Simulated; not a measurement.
# Charge state −1 of H_O in SiO2 (P3_221), part 2 of 2

Aim: the structure, spin and electronic states of H_O in SiO2 (P3_221) with charge −1. The model is a cell of 72 host atoms with 1 O taken out and 1 H put in.

Plane-wave PAW DFT, PBEsol and r2SCAN; relaxation and single points of a defect supercell at fixed charge in a uniform background.

So far: Starting point; Relaxing the atoms, PBEsol.

### Step 2. Relaxing the atoms, PBEsol (continued)

Level of this step: plane-wave PAW DFT, PBEsol; relaxation of all atoms of a defect supercell at fixed charge in a uniform background.

Step by step (22 of 31):

```csv
step,energy less that of the first step (eV),largest force component (eV/Å)
1,0.0000,3.6560
2,-2.3861,2.3288
4,-4.4585,0.5767
5,-4.6214,0.4828
7,-4.7737,0.5207
8,-4.8027,0.3696
10,-4.8305,0.2495
11,-4.8419,0.1073
12,-4.8684,0.1882
14,-4.9593,0.5008
15,-5.0553,0.7014
17,-5.4659,1.0429
18,-5.6199,0.8437
20,-5.8674,0.3319
21,-5.8973,0.4809
22,-5.9297,0.1622
24,-5.9366,0.0605
25,-5.9350,0.0752
27,-5.9374,0.1246
28,-5.9396,0.0947
30,-5.9402,0.0322
31,-5.9404,0.0083
```

Relaxation steps 25, 27 were tried and not accepted.

The atoms that moved most (Å, from the sites as typed, ahead of the random displacement, the mean shift of all atoms taken out):

```csv
atom,dx,dy,dz,length
H5,0.535,1.462,-0.175,1.567
Si21,0.418,-0.049,0.304,0.519
O25,0.079,-0.298,0.298,0.429
O4,0.234,-0.039,0.191,0.305
Si11,-0.156,0.090,-0.209,0.276
O51,-0.212,-0.051,-0.121,0.249
O23,0.047,-0.203,-0.130,0.246
O44,-0.020,0.154,0.170,0.230
```

The largest force component ends at 0.0083 eV/Å, within the tolerance of 0.02 eV/Å. The energy fell by 5.94 eV, counted from the randomly displaced start.

Neighbours of H5 at the end:

| atom | distance (Å) |
| --- | --- |
| Si21 | 1.542 |
| O27 | 2.319 |
| O25 | 2.342 |
| O35 | 2.615 |
| O61 | 2.615 |
| O69 | 2.675 |
| O58 | 2.825 |
| Si11 | 2.836 |

Among the bonds that opened: H5–Si11 1.62 to 2.84 Å.

Among the atoms that came to bonding distance: Si11–Si21 2.45 Å (from 3.08).

### Step 3. Levels and charges at this geometry

Defect states can disperse in a cell of this size, so the energy is taken again at a 2×2×2 shifted mesh, on the relaxed structure. This run also reports how far each state near the gap is spread.

The sampling is now a 2×2×2 shifted mesh.

qm1.point/input.yaml reads:

```yaml
crystal:
  checkpoint: "../qm1.relax.run"
  host: checkpoint
total_charge: -1
basis:
  ecutwfc: 420
  xc_grid: 2
hamiltonian:
  xc: pbesol
kpoints:
  mp_grid: { grid: [2, 2, 2], shift: [0.5, 0.5, 0.5] }
scf:
  occupations: { method: fermi_dirac, width: 0.01 }
  max_iter: 80
output:
  forces: true
  eigenvalues: true
  charged_corrections:
    epsilon: [2.49, 2.49, 2.52]
    static_epsilon: [4.62, 4.62, 4.85]
    defect_position: [0.293451, 0.427731, 0.440576]
  eigenstates: { localisation: true }
  populations: true
  band_densities: [{ bands: [v1, v1] }, { bands: [c1, c1] }]
  write_density: true
  write_potential: true
  volumetric_format: npy
  elf: true
checkpoint:
  read: "../qm1.relax.run"
  write: "../qm1.point.run"
  compress: false
  write_wavefunctions: false
  write_every: 100000
```

On the command line:

```console
> dft run input.yaml --threads 8 --pin off --max-ram 22609MiB --backend cpu --events-out ev --progress --plain --runs-dir out
```

Numbers of over 12 decimals in the logs are rounded to 6 here.

Output:

```text
[...]
crystal.checkpoint: the structure is that of <dir>, a `relax` run, at its step 31: its result, under pbesol at a charge of -1 e; 72 atoms read, 0 with a starting moment; crystal.structure_sha256 for this input is
[...]
Crystal: 72 atoms, lattice volume = 922.944 Å³
Basis set: ecut = 420 eV, 18049 PW (Γ), exchange–correlation on 144×144×150 points (8 copies of the dense FFT grid, shifted against one another)
Bands: 262, of which v1, the nominal top of the filled ones, is band 190 counted from 1 (189 counted from 0)
Symmetry: 1 space group operations
[...]
k-points: 4 of 8 (time reversal used)
[...]
iter 1 solved again at ethr=2.89e-7 eV; its pass at ethr=3.10e-3 eV (dr2=1.10e-3 eV) is discarded
[...]
SCF iter   5: F=-41363.713662 eV  HF=-41363.713662 eV  |F-HF|=1.07e-8  |Δ(HF+E_count)|=   5.89e-8  Δρ=1.88e-6  dr2=2.59e-8  ethr=2.63e-11  ⟨swp⟩=12.2  Hψ=6702  notcnv=0
SCF 1 converged in 5 iterations: F = -41363.713662 eV  dr2 = 2.59e-8
[...]
SCF converged after 5 iterations
Free energy (F): -41363.713662 eV
[...]
Internal energy: -41363.713662 eV  (E = F + TS)
E sigma→0 (E₀):  -41363.713662 eV
Fermi energy:    6.580872 eV
[...]
--- Forces (eV/Å), atoms counted from 1 ---
  atom   1  Si    -0.00295836    -0.00623297    -0.00197227
  atom   2  Si    -0.00275989    -0.00291985     0.00156883
  [... 1 atom left out ...]
  atom   4  O     -0.00687106     0.00498396     0.00582995
  atom   5  H     -0.00458314    -0.00252000    -0.00512301
  [... 1 atom left out ...]
  atom   7  O     -0.00025630    -0.00358428     0.00008433
  [... 3 atoms left out ...]
  atom  11  Si     0.00482834    -0.00098028     0.00237666
  [... 3 atoms left out ...]
  atom  15  O     -0.00202360    -0.00276226    -0.00148123
  [... 1 atom left out ...]
  atom  17  O      0.00676019    -0.00082681     0.00589009
  [... 3 atoms left out ...]
  atom  21  Si     0.00573122     0.00391331     0.00436468
  [... 3 atoms left out ...]
  atom  25  O     -0.00667452     0.00452619     0.00657059
  [... 1 atom left out ...]
  atom  27  O      0.01230561     0.00652154    -0.01237676
  [... 8 atoms left out ...]
  atom  36  O      0.00708334     0.00092507     0.00019640
  [... 36 atoms left out ...]
  max |Σ_I F_I| component: 5.35e-5 eV/Å
[...]
F Makov-Payne    = n/a  (the rows are of the electrons' constant alone; dft place-levels tells what screens the charge)
[...]
--- Band table (eV) ---
[...]
[... further k-points left out ...]
--- Löwdin populations: 72 sites ---
  site symbol       q [e]
     0     Si      2.2705
     1     Si      2.2412
  [... 1 atom left out ...]
     3      O      6.7813
     4      H      1.2320
  [... 1 atom left out ...]
     6      O      6.7729
  [... 3 atoms left out ...]
    10     Si      2.7469
  [... 3 atoms left out ...]
    14      O      6.7696
  [... 1 atom left out ...]
    16      O      6.7728
  [... 3 atoms left out ...]
    20     Si      2.8605
  [... 3 atoms left out ...]
    24      O      6.7696
  [... 1 atom left out ...]
    26      O      6.7749
  [... 8 atoms left out ...]
    35      O      6.7764
  [... 36 atoms left out ...]
  spilling = 0.013754 (of n_electrons = 380.000000)
--- Band densities, each state counted as filled ---
  window                                       electrons  max residual (eV)  cut levels
  bands: [v1, v1]                               2.000000             1.5e-9           0
  bands: [c1, c1]                               2.000000             1.6e-4           0
```

Wall time 47 s (8 threads of Arm Neoverse V2, shared host); peak memory 4.4 GiB.

Under PBEsol at a 2×2×2 shifted mesh the largest force component on this structure is 0.01 eV/Å.

States next to the filling edge at the first k-point, on the run's own zero (eigenstates.tsv). The participation number counts the atoms that a state is spread over, of 72; bands count from 0.

| spin | band | energy (eV) | occupation | participation | largest share on | share |
| --- | --- | --- | --- | --- | --- | --- |
| both | 184 | 2.211 | 2.00 | 9.8 | O17 | 0.22 |
| both | 185 | 2.264 | 2.00 | 11.0 | O25 | 0.24 |
| both | 186 | 2.422 | 2.00 | 8.1 | O4 | 0.29 |
| both | 187 | 2.496 | 2.00 | 3.8 | O4 | 0.49 |
| both | 188 | 2.722 | 2.00 | 9.1 | O27 | 0.21 |
| both | 189 | 4.837 | 2.00 | 5.5 | H5 | 0.34 |
| both | 190 | 8.742 | 0.00 | 57.9 | Si11 | 0.04 |
| both | 191 | 8.859 | 0.00 | 17.4 | Si11 | 0.15 |
| both | 192 | 9.343 | 0.00 | 55.1 | O32 | 0.03 |
| both | 193 | 9.601 | 0.00 | 56.2 | O14 | 0.03 |
| both | 194 | 9.686 | 0.00 | 59.5 | O67 | 0.03 |

Under PBEsol at the first k-point of a 2×2×2 shifted mesh, the highest filled state is spread over 5 of 72 atoms, and the lowest empty one, 3.90 eV above it, is spread over 58 of 72 atoms.

Valence electrons by atom (Löwdin), nearest atoms first, with the excess over far atoms of the same element, which can also hold differences between inequivalent host sites (the log counts sites from 0):

| atom | distance from the centre (Å) | electrons | excess |
| --- | --- | --- | --- |
| Si21 | 1.16 | 2.861 | 0.620 |
| Si11 | 1.42 | 2.747 | 0.506 |
| H5 | 1.57 | 1.232 | - |
| O25 | 2.34 | 6.770 | -0.008 |
| O4 | 2.38 | 6.781 | 0.004 |
| O17 | 2.42 | 6.773 | -0.005 |
| O15 | 2.57 | 6.770 | -0.008 |
| O27 | 2.67 | 6.775 | -0.003 |

Smooth density of the highest filled band in the ab plane at fractional z = 0.441, through the centre, with atoms of H and Si and O within 0.45 Å of it.

Ten steps, logarithmic in the rise over the least value, from '_' (0.00 Å⁻³) to '@' (0.61 Å⁻³), each cell a mean:
```
________..______________________________________________
______________....______________________________________
______________....______________________________________
________________________________________________________
________________________________________________________
________________..________..::....______________________
______________..::____..--------::..____________________
________..__::--::__::==****++==::..____________________
______..----++++::::++##%%%%**==::____..________________
____..--**++++--..==##@@@@%%++--..______________________
__..::==++::..__::++##%%##**--..________________________
____..::..__..__..==++++==::..__________________________
__________::----::..____________________________________
________::==++**++==--..________________________________
______..--++######**==::________________________________
______::==**##%%##**==::________________________________
____..--++**####**==::__________________________________
____..--==++++==--::____________________________________
____..::--::..__________________________________________
__________..::..________________________________________
__________....__________________________________________
__________....__________________________________________
________..::..__________________________________________
______........__________________________________________
```
Columns run along a (9.9 Å), rows up along b (9.9 Å). Atoms in or near the plane, at fractional coordinates: H at (0.43, 0.60), Si at (0.25, 0.28), O at (0.29, 0.90), O at (0.20, 0.60), O at (0.79, 0.42), O at (0.79, 0.93).

Smooth density of the lowest empty band in the ab plane at fractional z = 0.441, through the centre, with atoms of H and Si and O within 0.45 Å of it.

Ten steps, logarithmic in the rise over the least value, from '0' (0.02 × 1e-2 Å⁻³) to '9' (3.18 × 1e-2 Å⁻³), each cell a mean:
```
2233332133101222333314653012
2333322676202223333148862122
3333205874122223332057732333
3333204541333223332023234433
3333211124432223333333455433
3334444444432223344543444333
3444443333322223344432233333
4333333201222222333243123344
3332378611344322220454023443
3211699524554211101431233333
2102686356543111100012322222
2100235776532222222331110122
1112468876443333334314652012
2234678765554333343148851122
2345677655654333343068721222
2345676567764333332034233332
3345664577653333443323444332
3445543566533334445443444333
3344432233333344444421233333
3333312101233344432232123333
3321134302333333311552133333
2211465113333332202431233332
2112442223322222100112322222
2223333211112222222332110012
```
Columns run along a (9.9 Å), rows up along b (9.9 Å). Atoms in or near the plane, at fractional coordinates: H at (0.43, 0.60), Si at (0.25, 0.28), O at (0.29, 0.90), O at (0.20, 0.60), O at (0.79, 0.42), O at (0.79, 0.93).

Electrostatic potential energy in the ab plane at fractional z = 0.441, through the centre, with atoms of H and Si and O within 0.45 Å of it. With pseudopotentials it is smooth inside the atoms' cores, unlike the true potential.

Ten even steps from '0' (-34 eV) to '9' (11 eV), each cell a mean:
```
9999988743799999999884004999
9999987100699999999850006999
9999983002899999999840048999
9999984136899999999864467899
9999986546799999999863247899
9999874236899999998631268999
9999864357999999998633579999
9999864579999999998534799999
9999610389986799997325899999
9998200588851799997568999999
9998214777877999999888899999
9999887667899999999888778999
9999987668999999998884116999
9999987788999999999850007999
9999988877899999999830048999
9999987435789999999864578999
9999862004799999998753368999
9999730016899999998520368999
9998731258999999987523689999
9998754589999999987535899999
9999722599999999996227999999
9999524899999999996468999999
9999878889999999998888899999
9999988889999999999888768999
```
Columns run along a (9.9 Å; values clipped at the 3rd and 97th percentile), rows up along b (9.9 Å). Atoms in or near the plane, at fractional coordinates: H at (0.43, 0.60), Si at (0.25, 0.28), O at (0.29, 0.90), O at (0.20, 0.60), O at (0.79, 0.42), O at (0.79, 0.93).

### Step 4. Single point, r2SCAN

r2SCAN on the same structure is run to see how far the result rests on the functional, though not on the errors that semilocal functionals share; the sampling changes too, to one point at (¼, ¼, ¼), so differences hold both changes.

The sampling is now one point at (¼, ¼, ¼).

qm1.r2scan/input.yaml reads:

```yaml
crystal:
  checkpoint: "../qm1.relax.run"
  host: checkpoint
total_charge: -1
basis:
  ecutwfc: 500
  xc_grid: 2
hamiltonian:
  xc: r2scan
kpoints:
  mp_grid: { grid: [1, 1, 1], shift: [0.25, 0.25, 0.25] }
scf:
  occupations: { method: fermi_dirac, width: 0.01 }
  max_iter: 80
output:
  forces: true
  eigenvalues: true
  charged_corrections:
    epsilon: [2.49, 2.49, 2.52]
    static_epsilon: [4.62, 4.62, 4.85]
    defect_position: [0.293451, 0.427731, 0.440576]
checkpoint:
  write: "../qm1.r2scan.run"
  compress: false
  write_wavefunctions: false
  write_every: 100000
```

Output:

```text
[...]
Crystal: 72 atoms, lattice volume = 922.944 Å³
Basis set: ecut = 500 eV, 23415 PW (Γ), exchange–correlation on 150×150×160 points (8 copies of the dense FFT grid, shifted against one another)
Bands: 262, of which v1, the nominal top of the filled ones, is band 190 counted from 1 (189 counted from 0)
Symmetry: 1 space group operations
[...]
k-points: 1
[...]
SCF iter   1: F=—  HF=-42157.566850 eV  |F-HF|=—  |Δ(HF+E_count)|=         —  Δρ=7.49e-3  dr2=8.18e-1  dr2_τ=5.62e0  ethr=1.77e-3  ⟨swp⟩=6.0  Hψ=1274  notcnv=0  defer=37
[...]
SCF iter   3: F=—  HF=-42159.334495 eV  |F-HF|=—  |Δ(HF+E_count)|=   8.19e-2  Δρ=2.82e-3  dr2=5.48e-2  dr2_τ=8.77e-3  ethr=8.15e-5  ⟨swp⟩=5.0  Hψ=407  notcnv=0  defer=22
[...]
Fermi energy:    6.863744 eV
[...]
--- Forces (eV/Å), atoms counted from 1 ---
  atom   1  Si     0.03139813    -0.01050903     0.02209568
  atom   2  Si     0.00296389     0.00663489    -0.00478759
  [... 1 atom left out ...]
  atom   4  O     -0.03319392    -0.16152818    -0.23689678
  atom   5  H     -0.16205353    -0.13414155    -0.11478585
  [... 1 atom left out ...]
  atom   7  O      0.12931431     0.03176340     0.00309991
  [... 3 atoms left out ...]
  atom  11  Si     0.11746116    -0.22344995     0.15021858
  [... 3 atoms left out ...]
  atom  15  O     -0.10936497     0.13640319    -0.03897605
  [... 1 atom left out ...]
  atom  17  O      0.00140626    -0.14113526     0.07232636
  [... 3 atoms left out ...]
  atom  21  Si    -0.03085038     0.10429007    -0.00888936
  [... 3 atoms left out ...]
  atom  25  O      0.16484497     0.18455171     0.10452219
  [... 1 atom left out ...]
  atom  27  O      0.05383633     0.20451301     0.07470831
  [... 8 atoms left out ...]
  atom  36  O     -0.09409842     0.12056821     0.07738010
  [... 36 atoms left out ...]
  max |Σ_I F_I| component: 3.59e-3 eV/Å
[...]
--- Band table (eV) ---
[...]
[key lines of the parts left out:]
SCF converged after 9 iterations
Free energy (F): -42159.320453 eV
```

Wall time 36 s (8 threads); peak memory 2.1 GiB; 2.3 min of CPU time.

Under r2SCAN at one point at (¼, ¼, ¼) the largest force component on this structure is 0.24 eV/Å, so it isn't at rest in these settings. Filled and empty levels lie 4.50 eV apart, against 3.91 eV under PBEsol at the same k-points.

From the caveats of place-levels on the PBEsol run of this state at a 2×2×2 shifted mesh, each cut to its opening words:

- charge −1: it parts from the run at its places by a charge that spreads by about 1.6 Å along one vector (1.5 Å or more is wide), by its potential at epsilon [2.49, 2.49, [...]
- charge −1: its displacements don't fall off away from the defect: farther atoms stand 0.071 Å off the host's places

### Step 5. Summary of results

```json
{"charge": "−1", "total moment": "none, the run has no spin polarisation", "energy gained in the first finished relaxation of this state as set up": "5.94 eV, from the randomly displaced start", "largest displacement from the ideal sites (PBEsol)": "1.57 Å", "neighbours of H5 (PBEsol)": "Si 1.54, O 2.32, O 2.34, O 2.61, O 2.62, O 2.68 Å", "move of H5 off its site": "1.57 Å", "highest filled state at the first k-point": "spread over 5 of 72 atoms", "lowest empty state at the first k-point": "3.90 eV above it, spread over 58 of 72 atoms"}
```

In words: At charge −1 the cell relaxes by 5.94 eV from its start (a figure that depends in part on that start) in its first finished relaxation; after the last one (PBEsol) atoms stand up to 1.57 Å from the ideal sites; at the first k-point the highest filled state is spread over 5 of 72 atoms and the lowest empty one lies 3.90 eV above it. place-levels (PBEsol) holds charge −1 at 0 μB, and puts (0/−1) at 3.78 eV above the valence top, with a gap of 5.72 eV. The energy fell by 5.940 eV from the randomly displaced start; against the sites as typed, H5 ends farthest off, by 1.57 Å, once the mean shift is taken out. H5 ends 1.57 Å from where it was put, so the defect's name tells the start alone. Against a neutral run at the same places, place-levels reads the difference in charge as wide (1.58 Å where it is widest against the cell, wide from 1.48 Å); the carrier so read can be that of either run. What this leaves open: PBEsol makes the gap too small and tends to spread out bound carriers.

[Logs are printed without paths, hosts, clocks, repeated set-up lines and the standing remarks that a program may print on its own settings, such as how far it seeks lower states.]

[Hosts, paths, dates, database ids (printed as entryN), source tags and the programs' standing remarks are cut or masked in the printed files.]

[A defect's name tells the site on which it was built; relaxed atoms can leave that site.]

[For some hosts the program warned that the k-mesh of the response run may be too coarse for force constants and the static dielectric constant; such warnings are not shown here.]
